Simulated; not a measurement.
# The hydrogen interstitial H_i (bond centre, by F) in KAsF6 (R-3) at charge +1, part 2 of 2

Wanted: the geometry of H_i (bond centre, by F) at charge +1 in KAsF6 (R-3), and the states that it brings. We take a cell of 64 host atoms with 1 H put in.

Plane-wave PAW DFT, PBEsol and LDA; relaxation and single points of a defect supercell at fixed charge in a uniform background.

So far. Step 2 (Relaxing the atoms, PBEsol): Among the atoms that came to bonding distance: F36–H65 1.15 Å (from 3.55).

## (3) Levels and charges at this geometry

Level of this step: plane-wave PAW DFT, PBEsol; single point of a charged defect supercell on the structure relaxed with PBEsol.

Defect states can disperse in a cell of this size, so the energy is taken again at a 2×2×2 shifted mesh, on the relaxed structure. This run also reports how far each state near the gap is spread.

The sampling is now a 2×2×2 shifted mesh.

Input file qp1.point/input.yaml:

```yaml
crystal:
  checkpoint: "../qp1.relax.run"
  host: checkpoint
total_charge: 1
basis:
  ecutwfc: 420
  xc_grid: 2
hamiltonian:
  xc: pbesol
kpoints:
  mp_grid: { grid: [2, 2, 2], shift: [0.5, 0.5, 0.5] }
scf:
  occupations: { method: fermi_dirac, width: 0.01 }
  max_iter: 100
output:
  forces: true
  eigenvalues: true
  charged_corrections:
    epsilon: [1.98, 1.98, 2.03]
    static_epsilon: [8.0, 8.0, 5.61]
    defect_position: [0.442025, 0.430776, 0.519555]
  eigenstates: { localisation: true }
  populations: true
  band_densities: [{ bands: [v1, v1] }, { bands: [c1, c1] }]
  write_density: true
  write_potential: true
  volumetric_format: npy
checkpoint:
  read: "../qp1.relax.run"
  write: "../qp1.point.run"
  compress: false
  write_wavefunctions: false
  write_every: 100000
```

Launch:

```
$ dft run input.yaml --threads 4 --pin off --max-ram 7536MiB --backend cpu --events-out ev --progress --plain --runs-dir out
```

Numbers of over 12 decimals in the logs are rounded to 6 here.

What it wrote:

```text
[...]
crystal.checkpoint: the structure is that of <dir>, a `relax` run, at its step 20: its result, under pbesol at a charge of 1 e; 65 atoms read, 0 with a starting moment; crystal.structure_sha256 for this input is
[...]
Crystal: 65 atoms, lattice volume = 929.417 Å³
Basis set: ecut = 420 eV, 18215 PW (Γ), exchange–correlation on 144×144×144 points (8 copies of the dense FFT grid, shifted against one another)
Bands: 329, of which v1, the nominal top of the filled ones, is band 264 counted from 1 (263 counted from 0)
Symmetry: 1 space group operations
[...]
k-points: 4 of 8 (time reversal used)
[...]
Stability of the state it starts from, as read at its close in the unpolarized treatment: not read negative (Ritz values of 1 − χ₀K, real part plus size of imaginary part, from 1.0 to 1.2, by its mixing steps under no symmetry)
[...]
iter 1 solved again at ethr=4.91e-8 eV; its pass at ethr=3.10e-3 eV (dr2=2.59e-4 eV) is discarded
[...]
SCF iter   3: F=-89096.074297 eV  HF=-89096.074297 eV  |F-HF|=2.19e-8  |Δ(HF+E_count)|=   7.25e-7  Δρ=2.43e-6  dr2=2.43e-8  ethr=1.89e-11  ⟨swp⟩=12.0  Hψ=9068  notcnv=0
SCF 1 converged in 3 iterations: F = -89096.074297 eV  dr2 = 2.43e-8
[...]
SCF converged after 3 iterations
Free energy (F): -89096.074297 eV
[...]
Internal energy: -89096.074297 eV  (E = F + TS)
E sigma→0 (E₀):  -89096.074297 eV
Fermi energy:    3.108897 eV
[...]
--- Forces (eV/Å), atoms counted from 1 ---
  atom   1  K     -0.00092031     0.00045121    -0.00006737
  atom   2  As    -0.00095633     0.00179037     0.00066143
  [... 8 atoms left out ...]
  atom  11  F     -0.00004444     0.00121514    -0.00133343
  [... 2 atoms left out ...]
  atom  14  F     -0.00749364     0.00037057     0.00187817
  [... 8 atoms left out ...]
  atom  23  F      0.00151576    -0.00043654     0.00415194
  [... 8 atoms left out ...]
  atom  32  F      0.00211560     0.00369274    -0.00289798
  [... 3 atoms left out ...]
  atom  36  F      0.01079264    -0.00712313    -0.00571380
  atom  37  F     -0.00084869    -0.00301810     0.00484340
  [... 5 atoms left out ...]
  atom  43  F     -0.00090268     0.00200232    -0.00330555
  [... 8 atoms left out ...]
  atom  52  F      0.00018860    -0.00272919    -0.00214036
  [... 5 atoms left out ...]
  atom  58  As    -0.00156445    -0.00216964    -0.00199433
  [... 6 atoms left out ...]
  atom  65  H     -0.00143401     0.00173253    -0.00256869
  max |Σ_I F_I| component: 3.90e-5 eV/Å
[...]
F Makov-Payne    = n/a  (the rows are of the electrons' constant alone; dft place-levels tells what screens the charge)
[...]
--- Band table (eV) ---
[...]
[... further k-points left out ...]
--- Löwdin populations: 65 sites ---
  site symbol       q [e]
     0      K      8.1683
     1     As     12.7690
  [... 8 atoms left out ...]
    10      F      7.4542
  [... 2 atoms left out ...]
    13      F      7.3823
  [... 8 atoms left out ...]
    22      F      7.4204
  [... 8 atoms left out ...]
    31      F      7.4119
  [... 3 atoms left out ...]
    35      F      7.3823
    36      F      7.4265
  [... 5 atoms left out ...]
    42      F      7.4289
  [... 8 atoms left out ...]
    51      F      7.4222
  [... 5 atoms left out ...]
    57     As     12.7714
  [... 6 atoms left out ...]
    64      H      0.5553
  spilling = 0.004920 (of n_electrons = 528.000000)
--- Band densities, each state counted as filled ---
  window                                       electrons  max residual (eV)  cut levels
  bands: [v1, v1]                               2.000000             1.5e-9           0
  bands: [c1, c1]                               2.000000             1.5e-4           0
```

Run time: 2.5 min. Hardware: 4 threads of Arm Neoverse N1, shared host; peak memory 5 GiB.

In the SCF lines HF is the Harris–Foulkes energy and dr2 the Hartree energy of the density residual, in eV; the loop may stop once dr2 is under the threshold and the program's other checks hold. Hψ counts applications of the Hamiltonian.

Under PBEsol at a 2×2×2 shifted mesh the largest force component on this structure is 0.01 eV/Å.

States next to the filling edge at the first k-point, on the run's own zero (eigenstates.tsv). The participation number counts the atoms that a state is spread over, of 65; bands count from 0.

| spin | band | energy (eV) | occupation | participation | largest share on | share |
| --- | --- | --- | --- | --- | --- | --- |
| both | 258 | 0.478 | 2.00 | 10.4 | F22 | 0.12 |
| both | 259 | 0.498 | 2.00 | 18.0 | F24 | 0.09 |
| both | 260 | 0.511 | 2.00 | 20.9 | F48 | 0.08 |
| both | 261 | 0.517 | 2.00 | 9.2 | F46 | 0.13 |
| both | 262 | 0.583 | 2.00 | 19.9 | F22 | 0.08 |
| both | 263 | 0.593 | 2.00 | 21.2 | F4 | 0.07 |
| both | 264 | 5.646 | 0.00 | 13.1 | As42 | 0.15 |
| both | 265 | 5.836 | 0.00 | 11.8 | As58 | 0.16 |
| both | 266 | 6.423 | 0.00 | 25.1 | As18 | 0.10 |
| both | 267 | 6.651 | 0.00 | 18.0 | As18 | 0.12 |
| both | 268 | 6.699 | 0.00 | 25.1 | As34 | 0.08 |

Under PBEsol at the first k-point of a 2×2×2 shifted mesh, the highest filled state is spread over 21 of 65 atoms, and the lowest empty one, 5.05 eV above it, is spread over 13 of 65 atoms.

Valence electrons by atom (Löwdin), nearest atoms first, with the excess over far atoms of the same element, which can also hold differences between inequivalent host sites (the log counts sites from 0):

| atom | distance from the centre (Å) | electrons | excess |
| --- | --- | --- | --- |
| F14 | 0.94 | 7.382 | -0.068 |
| As58 | 1.13 | 12.771 | 0.003 |
| F32 | 1.73 | 7.412 | -0.039 |
| F23 | 1.86 | 7.420 | -0.030 |
| H65 | 1.90 | 0.555 | - |
| F43 | 2.14 | 7.429 | -0.022 |
| F37 | 2.23 | 7.427 | -0.024 |
| F52 | 2.82 | 7.422 | -0.028 |

Smooth density of the highest filled band in the ab plane at fractional z = 0.520, through the centre, with atoms of As and F and H within 0.45 Å of it.

Values in Å⁻³, 13 rows by 16 columns, each cell a mean:
```
0.00 0.00 0.01 0.00 0.00 0.00 0.00 0.00 0.00 0.00 0.00 0.00 0.00 0.01 0.01 0.00
0.00 0.00 0.00 0.00 0.00 0.00 0.00 0.00 0.00 0.00 0.00 0.00 0.01 0.10 0.10 0.02
0.00 0.00 0.00 0.00 0.00 0.00 0.00 0.00 0.00 0.00 0.00 0.00 0.00 0.01 0.05 0.01
0.00 0.01 0.00 0.00 0.00 0.00 0.00 0.00 0.00 0.00 0.00 0.00 0.00 0.00 0.00 0.00
0.00 0.01 0.01 0.01 0.00 0.00 0.00 0.00 0.00 0.00 0.00 0.00 0.00 0.00 0.00 0.00
0.00 0.00 0.00 0.00 0.00 0.00 0.00 0.00 0.00 0.00 0.00 0.00 0.00 0.00 0.00 0.00
0.00 0.00 0.01 0.00 0.00 0.00 0.00 0.00 0.00 0.00 0.00 0.00 0.00 0.00 0.00 0.00
0.00 0.00 0.00 0.00 0.00 0.00 0.00 0.00 0.00 0.00 0.00 0.00 0.00 0.04 0.07 0.01
0.00 0.00 0.00 0.00 0.00 0.00 0.00 0.00 0.00 0.00 0.00 0.00 0.00 0.04 0.15 0.05
0.00 0.00 0.00 0.00 0.00 0.00 0.00 0.00 0.00 0.00 0.00 0.00 0.00 0.00 0.01 0.00
0.00 0.02 0.01 0.00 0.00 0.00 0.00 0.00 0.00 0.00 0.00 0.00 0.00 0.00 0.00 0.00
0.00 0.01 0.02 0.00 0.00 0.00 0.00 0.00 0.00 0.00 0.00 0.00 0.00 0.00 0.00 0.00
0.00 0.00 0.00 0.00 0.00 0.00 0.00 0.00 0.00 0.00 0.00 0.00 0.00 0.00 0.00 0.00
```
Columns run along a (9.9 Å), rows up along b (9.9 Å). Atoms in or near the plane, at fractional coordinates: As at (0.99, 0.00), F at (0.43, 0.33), As at (0.01, 0.50), F at (0.39, 0.84), F at (0.57, 0.17), As at (0.48, 0.99), F at (0.89, 0.36), As at (0.52, 0.51), F at (0.88, 0.86), H at (0.50, 0.25).

Smooth density of the lowest empty band in the ab plane at fractional z = 0.520, through the centre, with atoms of As and F and H within 0.45 Å of it.

Values in Å⁻³, 13 rows by 16 columns, each cell a mean:
```
0.00 0.00 0.00 0.00 0.00 0.00 0.04 0.02 0.06 0.01 0.00 0.00 0.00 0.00 0.00 0.00
0.00 0.00 0.00 0.00 0.00 0.00 0.10 0.02 0.01 0.00 0.00 0.00 0.00 0.00 0.00 0.00
0.00 0.00 0.00 0.00 0.00 0.02 0.03 0.00 0.00 0.00 0.00 0.00 0.00 0.00 0.00 0.00
0.00 0.00 0.00 0.00 0.00 0.00 0.00 0.00 0.00 0.00 0.00 0.00 0.00 0.00 0.00 0.00
0.00 0.00 0.00 0.00 0.00 0.00 0.00 0.00 0.01 0.01 0.00 0.00 0.00 0.00 0.00 0.00
0.00 0.00 0.00 0.00 0.00 0.00 0.00 0.04 0.06 0.05 0.00 0.00 0.00 0.00 0.00 0.00
0.00 0.00 0.00 0.00 0.00 0.00 0.02 0.11 0.08 0.05 0.00 0.00 0.00 0.00 0.00 0.00
0.00 0.00 0.00 0.00 0.00 0.00 0.01 0.04 0.05 0.01 0.00 0.00 0.00 0.00 0.00 0.00
0.00 0.00 0.00 0.00 0.00 0.00 0.06 0.13 0.00 0.00 0.00 0.00 0.00 0.00 0.00 0.00
0.00 0.00 0.00 0.00 0.00 0.01 0.02 0.01 0.01 0.01 0.01 0.00 0.00 0.00 0.00 0.00
0.00 0.00 0.00 0.00 0.00 0.00 0.00 0.00 0.02 0.05 0.00 0.00 0.00 0.00 0.00 0.00
0.00 0.00 0.00 0.00 0.00 0.00 0.01 0.04 0.05 0.02 0.00 0.00 0.00 0.00 0.00 0.00
0.00 0.00 0.00 0.00 0.00 0.00 0.05 0.02 0.09 0.05 0.00 0.00 0.00 0.00 0.00 0.00
```
Columns run along a (9.9 Å), rows up along b (9.9 Å). Atoms in or near the plane, at fractional coordinates: As at (0.99, 0.00), F at (0.43, 0.33), As at (0.01, 0.50), F at (0.39, 0.84), F at (0.57, 0.17), As at (0.48, 0.99), F at (0.89, 0.36), As at (0.52, 0.51), F at (0.88, 0.86), H at (0.50, 0.25).

Valence density in the ab plane at fractional z = 0.520, through the centre, with atoms of As and F and H within 0.45 Å of it. It is the smooth field of the valence electrons, not physical close to the nuclei.

Ten steps, logarithmic in the rise over the least value, from '0' (0 e/Å³) to '9' (23 e/Å³), each cell a mean:
```
7522100000137984211000001258
3222100001234542110000124433
1111000002554310000000257642
0000000014776200000000267741
0000000014664100000000135420
0000000002331000011000011100
0012210000000001232100000000
0124421000000002343100000000
1234420000000112332100000000
2233210000011233221000000112
7632100000012477421000000125
9842100000012588532100000147
8632210000012465333210001236
3222210000012322222100013443
1111100000256521010000136763
0000000001478631000000147762
0000000001477531000000124531
0000000000233332221000001100
0012210000001235552000000000
0245410000000136762000000000
1245410000000135541000000001
3333210000011223210000000112
7521100000124663110000001136
9731100000137995211000001269
```
Columns run along a (9.9 Å), rows up along b (9.9 Å). Atoms in or near the plane, at fractional coordinates: As at (0.99, 0.00), F at (0.43, 0.33), As at (0.01, 0.50), F at (0.39, 0.84), F at (0.57, 0.17), As at (0.48, 0.99), F at (0.89, 0.36), As at (0.52, 0.51), F at (0.88, 0.86), H at (0.50, 0.25).

## (4) Single point, LDA

LDA on the same structure is run to see how far the result rests on the functional, though not on the errors that semilocal functionals share; the sampling changes too, to one point at (¼, ¼, ¼), so differences hold both changes.

The sampling is now one point at (¼, ¼, ¼).

Input file qp1.lda/input.yaml:

```yaml
crystal:
  checkpoint: "../qp1.relax.run"
  host: checkpoint
total_charge: 1
basis:
  ecutwfc: 420
  xc_grid: 2
hamiltonian:
  xc: lda
kpoints:
  mp_grid: { grid: [1, 1, 1], shift: [0.25, 0.25, 0.25] }
scf:
  occupations: { method: fermi_dirac, width: 0.01 }
  max_iter: 100
output:
  forces: true
  eigenvalues: true
  charged_corrections:
    epsilon: [1.98, 1.98, 2.03]
    static_epsilon: [8.0, 8.0, 5.61]
    defect_position: [0.442025, 0.430776, 0.519555]
checkpoint:
  write: "../qp1.lda.run"
  compress: false
  write_wavefunctions: false
  write_every: 100000
```

What it wrote:

```text
[...]
Crystal: 65 atoms, lattice volume = 929.417 Å³
Basis set: ecut = 420 eV, 18215 PW (Γ), exchange–correlation on 144×144×144 points (8 copies of the dense FFT grid, shifted against one another)
Bands: 329, of which v1, the nominal top of the filled ones, is band 264 counted from 1 (263 counted from 0)
Symmetry: 1 space group operations
[...]
k-points: 1
[...]
SCF iter   1: F=—  HF=-88300.778237 eV  |F-HF|=—  |Δ(HF+E_count)|=         —  Δρ=1.33e-2  dr2=1.34e0  ethr=1.77e-3  ⟨swp⟩=5.0  Hψ=1182  notcnv=0  defer=48
[...]
SCF iter   3: F=—  HF=-88300.362237 eV  |F-HF|=—  |Δ(HF+E_count)|=   2.23e-2  Δρ=1.66e-3  dr2=1.64e-2  ethr=8.75e-6  ⟨swp⟩=2.0  Hψ=544  notcnv=0  defer=34
[...]
Fermi energy:    2.733837 eV
[...]
--- Forces (eV/Å), atoms counted from 1 ---
  atom   1  K     -0.05596449     0.03322229    -0.03219591
  atom   2  As     0.00009447     0.00135958     0.00026341
  [... 8 atoms left out ...]
  atom  11  F     -0.25877913     0.06991770    -0.16543229
  [... 2 atoms left out ...]
  atom  14  F     -0.01897664     0.21160463     0.14154214
  [... 8 atoms left out ...]
  atom  23  F      0.24969712    -0.06099311     0.20309785
  [... 8 atoms left out ...]
  atom  32  F      0.20295017     0.23049578    -0.15196078
  [... 3 atoms left out ...]
  atom  36  F      0.02344258    -0.21598185    -0.14612469
  atom  37  F     -0.17960452    -0.18498857     0.17006836
  [... 5 atoms left out ...]
  atom  43  F     -0.23957339     0.09754522    -0.19393003
  [... 8 atoms left out ...]
  atom  52  F      0.09380449    -0.23616417    -0.18636405
  [... 5 atoms left out ...]
  atom  58  As    -0.03315954     0.01538056     0.01953215
  [... 6 atoms left out ...]
  atom  65  H     -0.00240944     0.00146963    -0.00229770
  max |Σ_I F_I| component: 4.53e-7 eV/Å
[...]
--- Band table (eV) ---
[...]
[key lines of the parts left out:]
SCF converged after 10 iterations
Free energy (F): -88300.355463 eV
```

Run time: 40 s. Hardware: 4 threads; peak memory 1.7 GiB; 2.5 min of CPU time.

Under LDA at one point at (¼, ¼, ¼) the largest force component on this structure is 0.26 eV/Å, so it isn't at rest in these settings. Filled and empty levels lie 4.92 eV apart, against 5.05 eV under PBEsol at the same k-points.

## (5) Outcome

```json
{"charge": "+1", "total moment": "none, the run has no spin polarisation", "energy gained in the first finished relaxation of this state as set up": "23.76 eV, from the start as set up", "largest displacement from the places given at the start (PBEsol)": "1.90 Å", "neighbours of H65 (PBEsol)": "F 1.15, F 1.15, F 2.42, F 2.42, F 2.54, F 2.54, As 2.56, As 2.56 Å", "highest filled state at the first k-point": "spread over 21 of 65 atoms", "lowest empty state at the first k-point": "5.05 eV above it, spread over 13 of 65 atoms"}
```

What this shows: At charge +1 the cell relaxes by 23.76 eV from its start (a figure that depends in part on that start) in its first finished relaxation; after the last one (PBEsol) atoms stand up to 1.90 Å from the places given at the start; at the first k-point the highest filled state is spread over 21 of 65 atoms and the lowest empty one lies 5.05 eV above it. The energy fell by 23.763 eV from the randomly displaced start; against the sites as typed, H65 ends farthest off, by 1.90 Å, once the mean shift is taken out. H65 ends 1.90 Å from where it was put, so the defect's name tells the start alone. What this leaves open: PBEsol makes the gap too small and tends to spread out bound carriers.

[Logs are printed without paths, hosts, clocks, repeated set-up lines and the standing remarks that a program may print on its own settings, such as how far it seeks lower states.]

[Hosts, paths, dates, database ids (printed as entryN), source tags and the programs' standing remarks are cut or masked in the printed files.]

[A defect's name tells the site on which it was built; relaxed atoms can leave that site.]

[For some hosts the program warned that the k-mesh of the response run may be too coarse for force constants and the static dielectric constant; such warnings are not shown here.]
